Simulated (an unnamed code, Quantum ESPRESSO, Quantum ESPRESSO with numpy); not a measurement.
# BaO2: band edges in two programs

How far can the band-edge numbers of BaO2 be trusted? Compute them twice, with different programs.

Method: DFT LDA, scalar-relativistic, plane waves, GBRV ultrasoft pseudopotentials, in the first sound run; inputs show where later runs differ, in Quantum ESPRESSO 7.5 and the unnamed code.

Most raw output is cut from this account.

### 1. Starting point

It takes space group Cmmm (No. 65, orthorhombic). The conventional cell has a = 3.909 Å, b = 6.816 Å, c = 3.460 Å, α = 90.00°, β = 90.00°, γ = 90.00°. Ba has 12 O at 2.71 to 3.18 Å nearest. Nearest to O lie 1 O at 1.48 Å and 6 Ba at 2.71 to 3.18 Å. Farther neighbours and most contacts between anions are not listed.

Structure file:

```cif
data_structure
_symmetry_space_group_name_H-M 'P 1'
_symmetry_Int_Tables_number 1
_cell_length_a 3.9288
_cell_length_b 3.9288
_cell_length_c 3.4601
_cell_angle_alpha 90.000
_cell_angle_beta 90.000
_cell_angle_gamma 120.340
_cell_volume 46.09
loop_
_atom_site_label
_atom_site_type_symbol
_atom_site_fract_x
_atom_site_fract_y
_atom_site_fract_z
_atom_site_occupancy
Ba1 Ba 0.00000 0.00000 0.00000 1
O2 O 0.39134 0.60866 0.50000 1
O3 O 0.60866 0.39134 0.50000 1
```

### 2. Ground state, Quantum ESPRESSO

The self-consistent density of the unstrained cell, on which its band runs build.

Input file scf.in:

```
 &control
    calculation='scf',
    prefix='x',
    outdir='./tmp',
    pseudo_dir='./pseudo',
    tprnfor=.true.,
    tstress=.true.,
 /
 &system
    ibrav=0,
    nat=3,
    ntyp=2,
    ecutwfc=45.0,
    ecutrho=270.0,
    occupations='fixed',
    nbnd=13,
 /
 &electrons
    conv_thr=1.0d-12,
    mixing_beta=0.7,
    electron_maxstep=100,
 /
ATOMIC_SPECIES
 Ba    137.3270  Ba.upf
 O      15.9990  O.upf
CELL_PARAMETERS angstrom
     1.954274262   -3.408227219    0.000000000
     1.954274262    3.408227219    0.000000000
     0.000000000    0.000000000    3.460118279
ATOMIC_POSITIONS crystal
 Ba     0.000000000   0.000000000   0.000000000
 O      0.391342786   0.608657214   0.500000000
 O      0.608657214   0.391342786   0.500000000
K_POINTS automatic
 8 8 6 0 0 0
```

Command:

```sh
> OMP_NUM_THREADS=1 mpirun -n 4 pw.x -nk 4 -in scf.in > scf.out
```

A gap read on the k-mesh alone can miss the band edges.

This step gave:

* free energy: -1837.1954 eV
* energy per atom: -612.3985 eV
* volume per atom: 15.36 Å³
* pressure: 0.05833 GPa
* gap on the ground-state mesh: 1.655 eV

At this level the gap is 1.66 eV on the k-mesh of the self-consistent run, which can miss the band edges.

### 3. Bands over the whole zone, Quantum ESPRESSO

A mesh of 12×12×12 points at fixed density shows where the extrema lie and feeds the interpolation.

nscf.in, as its differences from scf.in of step 2:

```diff
@@ -1,3 +1,4 @@
  &control
-    calculation='scf',
+  verbosity = 'high'
+    calculation='nscf',
     prefix='x',
@@ -5,6 +6,5 @@
     pseudo_dir='./pseudo',
-    tprnfor=.true.,
-    tstress=.true.,
  /
  &system
+  nbnd = 20
     ibrav=0,
@@ -15,5 +15,6 @@
     occupations='fixed',
-    nbnd=13,
  /
  &electrons
+  diago_full_acc = .true.
+  diago_thr_init = 1.0d-9
     conv_thr=1.0d-12,
@@ -34,2 +35,2 @@
 K_POINTS automatic
- 8 8 6 0 0 0
+ 12 12 12 0 0 0
```

Command:

```sh
> OMP_NUM_THREADS=1 mpirun -n 4 pw.x -nk 4 -in nscf.in > nscf.out
```

Numbers from this step:

```
gap on the band mesh : 1.656 eV
```

### 4. Effective masses, Quantum ESPRESSO

Central differences along 13 directions give the curvature at each extremum. Two step lengths are used, which the caption names.

bands.in, as its differences from nscf.in of step 3:

```diff
@@ -2,3 +2,3 @@
   verbosity = 'high'
-    calculation='nscf',
+    calculation='bands',
     prefix='x',
@@ -34,3 +34,12 @@
  O      0.608657214   0.391342786   0.500000000
-K_POINTS automatic
- 12 12 12 0 0 0
+K_POINTS crystal
+ 265
+   0.000000000  0.000000000  0.000000000 1
+   0.002488259  0.002488259  0.000000000 1
+  -0.004339490  0.004339490  0.000000000 1
+   0.000000000  0.000000000  0.004405559 1
+  -0.001309018  0.004827948  0.000000000 1
+   0.004827948 -0.001309018  0.000000000 1
+   0.001759465  0.001759465  0.003115201 1
+   0.001759465  0.001759465 -0.003115201 1
+      [... 257 more points cut here ...]
```

Command:

```sh
> OMP_NUM_THREADS=1 mpirun -n 4 pw.x -nk 4 -in bands.in > bands.out
```

This step gave:

* gap: 1.656 eV
* least direct gap at the extrema: 1.83 eV

Principal masses from central differences at 0.008 and 0.03 1/Å; none where several bands meet, where no mass tensor could be fitted or where the gap at the point is too small for a parabola; 0.04 and 0.08 1/Å away from Γ, extrapolated to zero step, since the plane-wave count jumps with k. Band extrema:

```
      band  point    k1    k2    k3  valleys in the zone  degeneracy  E - E_VBM (eV)  direct gap there (eV)  m1 (m_e)  m2 (m_e)  m3 (m_e)  DOS mass of one valley (m_e)  conductivity mass (m_e)  non-parabolicity (1/eV)
conduction      Γ     0     0     0                    1           1           1.656                   1.83     0.357     0.583      1.02                         0.596                    0.545                        -
conduction      T  -0.5   0.5  -0.5                    1           1           2.468                  2.468     0.325      0.46     0.828                         0.498                    0.464                        -
conduction      S     0  -0.5     0                    2           1           2.632                  3.026      0.32     0.542     0.829                         0.524                    0.486                        -
   valence      T  -0.5   0.5  -0.5                    1           1               0                  2.468     0.462         1      6.39                          1.44                    0.904                        -
   valence      Γ     0     0     0                    1           1         -0.1745                   1.83       1.6      1.65      7.39                          2.69                      2.2                        -
```

Cartesian directions of the cell. Directional masses, by row:

```
      band  point  branch from the edge  offset from the edge (eV)  m along 100 (m_e)  m along 010 (m_e)  m along 001 (m_e)  m along 110 (m_e)  m along 101 (m_e)  m along 011 (m_e)  m along 111 (m_e)
conduction      Γ                     1                          0              0.583               1.02              0.357              0.744              0.443              0.527              0.545
conduction      T                     1                          0               0.46              0.325              0.828              0.381              0.591              0.467              0.465
conduction      S                     1                          0              0.825              0.321              0.542               0.44              0.654              0.403              0.469
   valence      T                     1                          0              0.462                  1               6.36              0.633              0.862               1.74              0.904
   valence      Γ                     1                          0               7.41                1.6               1.66               2.63                2.7               1.63                2.2
```

The refined gap is 1.656 eV, within a few meV of the value on the ground-state mesh. Spin–orbit coupling is left out, and with these heavy atoms it can move the edges and change the masses.

### 5. Transport from the interpolated bands, Quantum ESPRESSO

The bands are interpolated by star functions and summed on a fine mesh. With rigid bands and one relaxation time τ, the Seebeck coefficient is free of τ and the conductivities scale with it.

This step: DFT LDA, scalar-relativistic, plane waves, GBRV ultrasoft pseudopotentials (Quantum ESPRESSO with numpy post-processing).

This step gave:

* hole density-of-states mass at 300 K: 1.68 m_e, all valleys
* electron density-of-states mass at 300 K: 0.607 m_e, all valleys; rough where light
* gap used: 1.656 eV

Mean of the diagonal. The Seebeck coefficient by n-type doping:

```
n-type doping (cm^-3)  300 K (μV/K)  600 K (μV/K)  900 K (μV/K)
               1.0e17          -626          -721          -784
               1.0e18          -428          -523          -589
               3.0e18          -335          -429          -495
               1.0e19          -236          -327          -392
               3.0e19          -152          -238          -301
               1.0e20         -80.2          -152          -209
               3.0e20         -50.2         -98.8          -140
               1.0e21         -30.9         -58.3         -82.8
```

Mean of the diagonal. The Seebeck coefficient by p-type doping:

```
p-type doping (cm^-3)  300 K (μV/K)  600 K (μV/K)  900 K (μV/K)
               1.0e17           770           930           982
               1.0e18           572           732           816
               3.0e18           478           637           722
               1.0e19           376           534           619
               3.0e19           286           441           524
               1.0e20           198           343           422
               3.0e20           139           262           332
               1.0e21           104           187           241
```

Settings: bands on 12×12×12 points, 1820 star functions (5 a point), sums on 70×70×70; no shift of the gap.

### 6. Deformation potentials, Quantum ESPRESSO

Levels of different cells share no zero. Differences between bands need none; single edges are taken against the potential at the nuclei.

This step gave:

| Property | Result |
| --- | --- |
| modulus for uniform scaling (Voigt) | 86.8 GPa |
| conduction volume potential | 1.918 eV, from the electrostatic potential at the nuclei |
| valence volume potential | 1.694 eV, from the electrostatic potential at the nuclei |
| longitudinal constants | 207.5, 78.8, 205.4 GPa, along x, y and z of the run's Cartesian frame, ions relaxed |
| effective acoustic potentials | 2.04, 4.39 eV, electrons and holes, as the scattering model takes them: the volume part, with a shear part where a uniaxial potential or b and d were obtained; below cubic symmetry the r.m.s. over the strain directions that were run, each counted once |
| bulk modulus | 50.2 GPa |
| volume deformation potential of the gap | 0.224 eV, dE_gap/dlnV |
| pressure coefficient of the gap | -81.3 meV/GPa |

Central differences at +-0.01; hydro per unit volume strain; mean over a degenerate set; potential at the nuclei: smooth potential under a Gaussian of 0.2 Å, mean over atoms; neither reference gives absolute potentials. Deformation, by row:

```
strain        band  point  kx (Å⁻¹)  ky (Å⁻¹)  kz (Å⁻¹)  dE/d(strain), from the electrostatic potential at the nuclei (eV)  the same from the deepest semicore band (eV)  lowest branch less the mean (eV)  highest branch less the mean (eV)
 hydro  conduction      Γ         0         0         0                                                              1.918                                             -                                 -                                  -
 hydro     valence      T         0     0.922    -0.908                                                              1.694                                             -                                 -                                  -
    xx  conduction      Γ         0         0         0                                                              1.863                                             -                                 -                                  -
    xx     valence      T         0     0.922    -0.908                                                              3.757                                             -                                 -                                  -
    yy  conduction      Γ         0         0         0                                                              2.806                                             -                                 -                                  -
    yy     valence      T         0     0.922    -0.908                                                             -3.971                                             -                                 -                                  -
    zz  conduction      Γ         0         0         0                                                              1.065                                             -                                 -                                  -
    zz     valence      T         0     0.922    -0.908                                                              5.296                                             -                                 -                                  -
```

One per cent more volume, by uniform scaling, moves the gap of 1.66 eV by +2 meV.

### 7. Zone-centre phonons and dielectric response, Quantum ESPRESSO

Polar scattering is set by the two dielectric constants and the longitudinal optical modes, which linear response at the zone centre gives.

This step: DFT LDA, scalar-relativistic, plane waves, GBRV ultrasoft pseudopotentials (Quantum ESPRESSO 7.5).

Input file ph.in:

```
phonons
 &inputph
    prefix='x',
    outdir='./tmp',
    fildyn='g.dyn',
    tr2_ph=1.0d-16,
    epsil=.true.,
 /
0.000000000 0.000000000 0.000000000
```

scf.in is that of step 2.

Command:

```sh
> OMP_NUM_THREADS=1 mpirun -n 4 ph.x -nk 4 -in ph.in > ph.out
```

ε∞:

```
4.33 0.00 0.00
0.00 4.11 0.00
0.00 0.00 4.13
```

Born charge (rows field, columns displacement), before the sum rule (e), principal values of the symmetric part by kind of site:

```
atom  atoms with these values    low  middle   high   mean
 Ba1                        1   2.35    3.13   3.34   2.94
  O2                        2  -1.67   -1.57  -1.18  -1.47
```

In full for O2:

```
-1.67  0.00  0.00
 0.00 -1.18  0.00
 0.00  0.00 -1.57
```

Normalised displacements of the dynamical-matrix file; no sum rule. Modes at Γ, with each element's share of the kinetic energy (negative means imaginary):

```
mode  frequency (cm⁻¹)  symmetry  Ba %  O %
   1              -7.3    B_1u I    81   19
   2              -7.2    B_3u I    80   20
   3              -6.6    B_2u I    81   19
   4              60.1    B_3u I    20   80
   5             181.9    B_1u I    19   81
   6             182.8    B_1g R     0  100
   7             214.2    B_2u I    19   81
   8             265.9    B_2g R     0  100
   9             876.2     A_g R     0  100
```

Displacements in mode 4 (60.1 cm⁻¹), the largest set to 1:
```
Ba1  0.00  0.24  0.00
O2   0.00 -1.00  0.00
O3   0.00 -1.00  0.00
```

Displacements in mode 8 (265.9 cm⁻¹), the largest set to 1:
```
Ba1  0.00  0.00  0.00
O2   0.00  0.00  1.00
O3   0.00  0.00 -1.00
```

The principal values of the ε∞ are 4.11, 4.13 and 4.33. Mean Born charge (rows field, columns displacement), before the sum rule: Ba1 2.94, O2 -1.47 e.

### 8. Modes, infrared intensities and the static constant, Quantum ESPRESSO

The dynamical matrix is diagonalised with the sum rule, and the modes' dipoles give the ionic part of the static constant.

Input file dynmat.in:

```
 &input
    fildyn='g.dyn',
    asr='simple',
    fileig='dynmat.eig',
    lperm=.true.,
 /
```

Command:

```sh
> dynmat.x -in dynmat.in > dynmat.out
```

Unit eigenvectors of the mass-weighted matrix after the sum rule; no LO-TO term. Modes at Γ, with each element's share of the kinetic energy:

```
mode  frequency (cm⁻¹)  symmetry  Ba %  O %
   1               0.0    B_1u I    81   19
   2               0.0    B_3u I    81   19
   3               0.0    B_2u I    81   19
   4              61.2    B_3u I    19   81
   5             182.3    B_1u I    19   81
   6             183.2    B_1g R     0  100
   7             214.5    B_2u I    19   81
   8             266.2    B_2g R     0  100
   9             876.3     A_g R     0  100
```

Each mode apart, no LO-TO term. Lines of the infrared spectrum (strongest = 100):

```
position (cm⁻¹)   label  IR intensity, relative
             61  B_3u I                      50
            182  B_1u I                      88
            183  B_1g R                     0.0
            214  B_2u I                     100
            266  B_2g R                     0.0
            876   A_g R                     0.0
```

ε₀ (ions relaxed, fixed cell):

```
14.32  0.00  0.00
 0.00 65.02  0.00
 0.00  0.00 16.26
```

The highest mode in this list at Γ, 876.3 cm⁻¹, is mostly motion of O (100 % of the kinetic energy). The strongest infrared line lies at 214 cm⁻¹ (B_2u I), followed by 182 (B_1u I) and 61 (B_3u I).

### 9. Bands over the whole zone, the unnamed code

This step: DFT LDA, scalar-relativistic, plane waves, PAW; PAW set soft_1 (unnamed code).

Input file input.yaml:

```yaml
crystal:
  lattice:
    - [1.954274262, -3.408227219, 0.0]
    - [1.954274262, 3.408227219, 0.0]
    - [0.0, 0.0, 3.460118279]
  atoms:
    - { symbol: Ba, position: [0.0, 0.0, 0.0] }
    - { symbol: O, position: [0.3924562286, 0.6075437714, 0.5] }
    - { symbol: O, position: [0.6075437714, 0.3924562286, 0.5] }
kpoints:
  mp_grid: { grid: [8, 8, 8] }
  band_path:
    path:
      - [[0.0, 0.0, 0.0], [-0.5, 0.5, 0.0], [-0.33219662, 0.66780338, 0.0]]
      - [[0.33219662, 0.33219662, 0.0], [0.0, 0.0, 0.0], [0.0, 0.0, 0.5], [0.33219662, 0.33219662, 0.5]]
      - [[-0.33219662, 0.66780338, 0.5], [-0.5, 0.5, 0.5], [-0.5, 0.5, 0.0]]
      - [[0.0, 0.0, 0.0], [0.0, 0.5, 0.0], [0.0, 0.5, 0.5], [0.0, 0.0, 0.5], [-0.5, 0.5, 0.5]]
    npoints: 8
hamiltonian:
  xc: lda
  pseudopotentials: { kind: paw, paw: { folder: soft_1 }, xc_functional: pbe }
scf:
  occupations: { method: gaussian, width: 0.01 }
  n_extra_bands: 9
output:
  eigenvalues: true
  boltztrap: { nscf_kmesh: [12, 12, 12] }
checkpoint:
  read: start.run
  write: ck
  compress: false
  write_wavefunctions: false
  write_every: 100000
```

Command:

```sh
> dft run input.yaml --threads 4 --pin off --max-ram 9216MiB --backend cpu --events-out ev --progress --plain --runs-dir out
```

Run time: 3.2 s. Hardware: 4 threads; peak memory 0.37 GiB.

This step gave:

```yaml
free_energy: -6890.7545 eV
energy_per_atom: -2296.9182 eV
volume_per_atom: 15.36 Å³/atom
gap_on_the_ground_state_mesh: 1.645 eV
direct_gap_on_the_ground_state_mesh: 1.786 eV
```

Electronic bands along the path, in eV, zero at the Fermi level of the run; v1 is the highest filled band, c1 the lowest empty one:

```
     point     v4     v3     v2     v1    c1    c2    c3    c4
         Γ  -4.61  -4.12  -2.73  -0.96  0.82  3.96  4.04  5.21
   halfway  -4.65  -4.48  -1.81  -1.42  1.10  2.72  4.42  6.14
         Y  -4.69  -4.63  -1.94  -0.99  1.42  2.90  3.98  6.69
   halfway  -4.96  -4.90  -1.86  -1.03  1.86  3.01  4.42  6.26
        C0  -5.40  -5.33  -1.64  -1.15  2.96  3.27  4.66  5.01
jump to Σ0  -5.40  -5.33  -1.64  -1.15  2.96  3.27  4.66  5.01
   halfway  -5.35  -5.12  -1.91  -1.14  2.34  3.93  4.21  4.54
         Γ  -4.61  -4.12  -2.73  -0.96  0.82  3.96  4.04  5.21
   halfway  -5.53  -4.96  -2.50  -1.34  2.39  3.35  4.16  4.84
         Z  -6.36  -5.79  -2.23  -1.65  2.59  2.79  4.08  6.12
   halfway  -4.74  -4.41  -2.58  -2.39  3.30  3.58  5.38  6.19
        A0  -4.72  -4.64  -2.23  -2.01  2.93  5.61  6.27  6.29
jump to E0  -4.72  -4.64  -2.23  -2.01  2.93  5.61  6.27  6.29
   halfway  -5.67  -5.63  -1.81  -1.28  2.20  5.83  5.84  7.14
         T  -6.20  -5.72  -1.60  -0.82  1.73  5.67  5.67  7.74
   halfway  -5.62  -5.49  -1.84  -0.91  2.42  3.39  5.92  6.04
         Y  -4.69  -4.63  -1.94  -0.99  1.42  2.90  3.98  6.69
 jump to Γ  -4.61  -4.12  -2.73  -0.96  0.82  3.96  4.04  5.21
   halfway  -5.12  -4.95  -2.01  -1.14  1.88  2.86  4.57  5.88
         S  -5.84  -5.63  -1.31  -1.20  1.83  3.12  4.92  6.63
   halfway  -4.88  -4.78  -2.22  -1.59  2.77  4.14  5.96  6.04
         R  -4.16  -4.11  -2.88  -1.97  3.50  4.63  5.57  5.87
   halfway  -5.17  -4.97  -2.34  -2.22  3.33  3.75  5.32  5.77
         Z  -6.36  -5.79  -2.23  -1.65  2.59  2.79  4.08  6.12
   halfway  -6.22  -6.15  -1.88  -1.49  3.55  4.20  4.94  5.33
         T  -6.20  -5.72  -1.60  -0.82  1.73  5.67  5.67  7.74
```

On this path the gap is indirect, 1.64 eV, with the valence top at T and the conduction bottom at Γ. The least direct gap is 1.79 eV.

[end of part 1 of 2]

[Launcher and loader lines and one remark on files are left out of these logs.]

[Logs are printed without paths, hosts, clocks, repeated set-up lines and the standing remarks that a program may print on its own settings, such as how far it seeks lower states.]

[Hosts, paths, dates, database ids (printed as entryN), source tags and the programs' standing remarks are cut or masked in the printed files.]
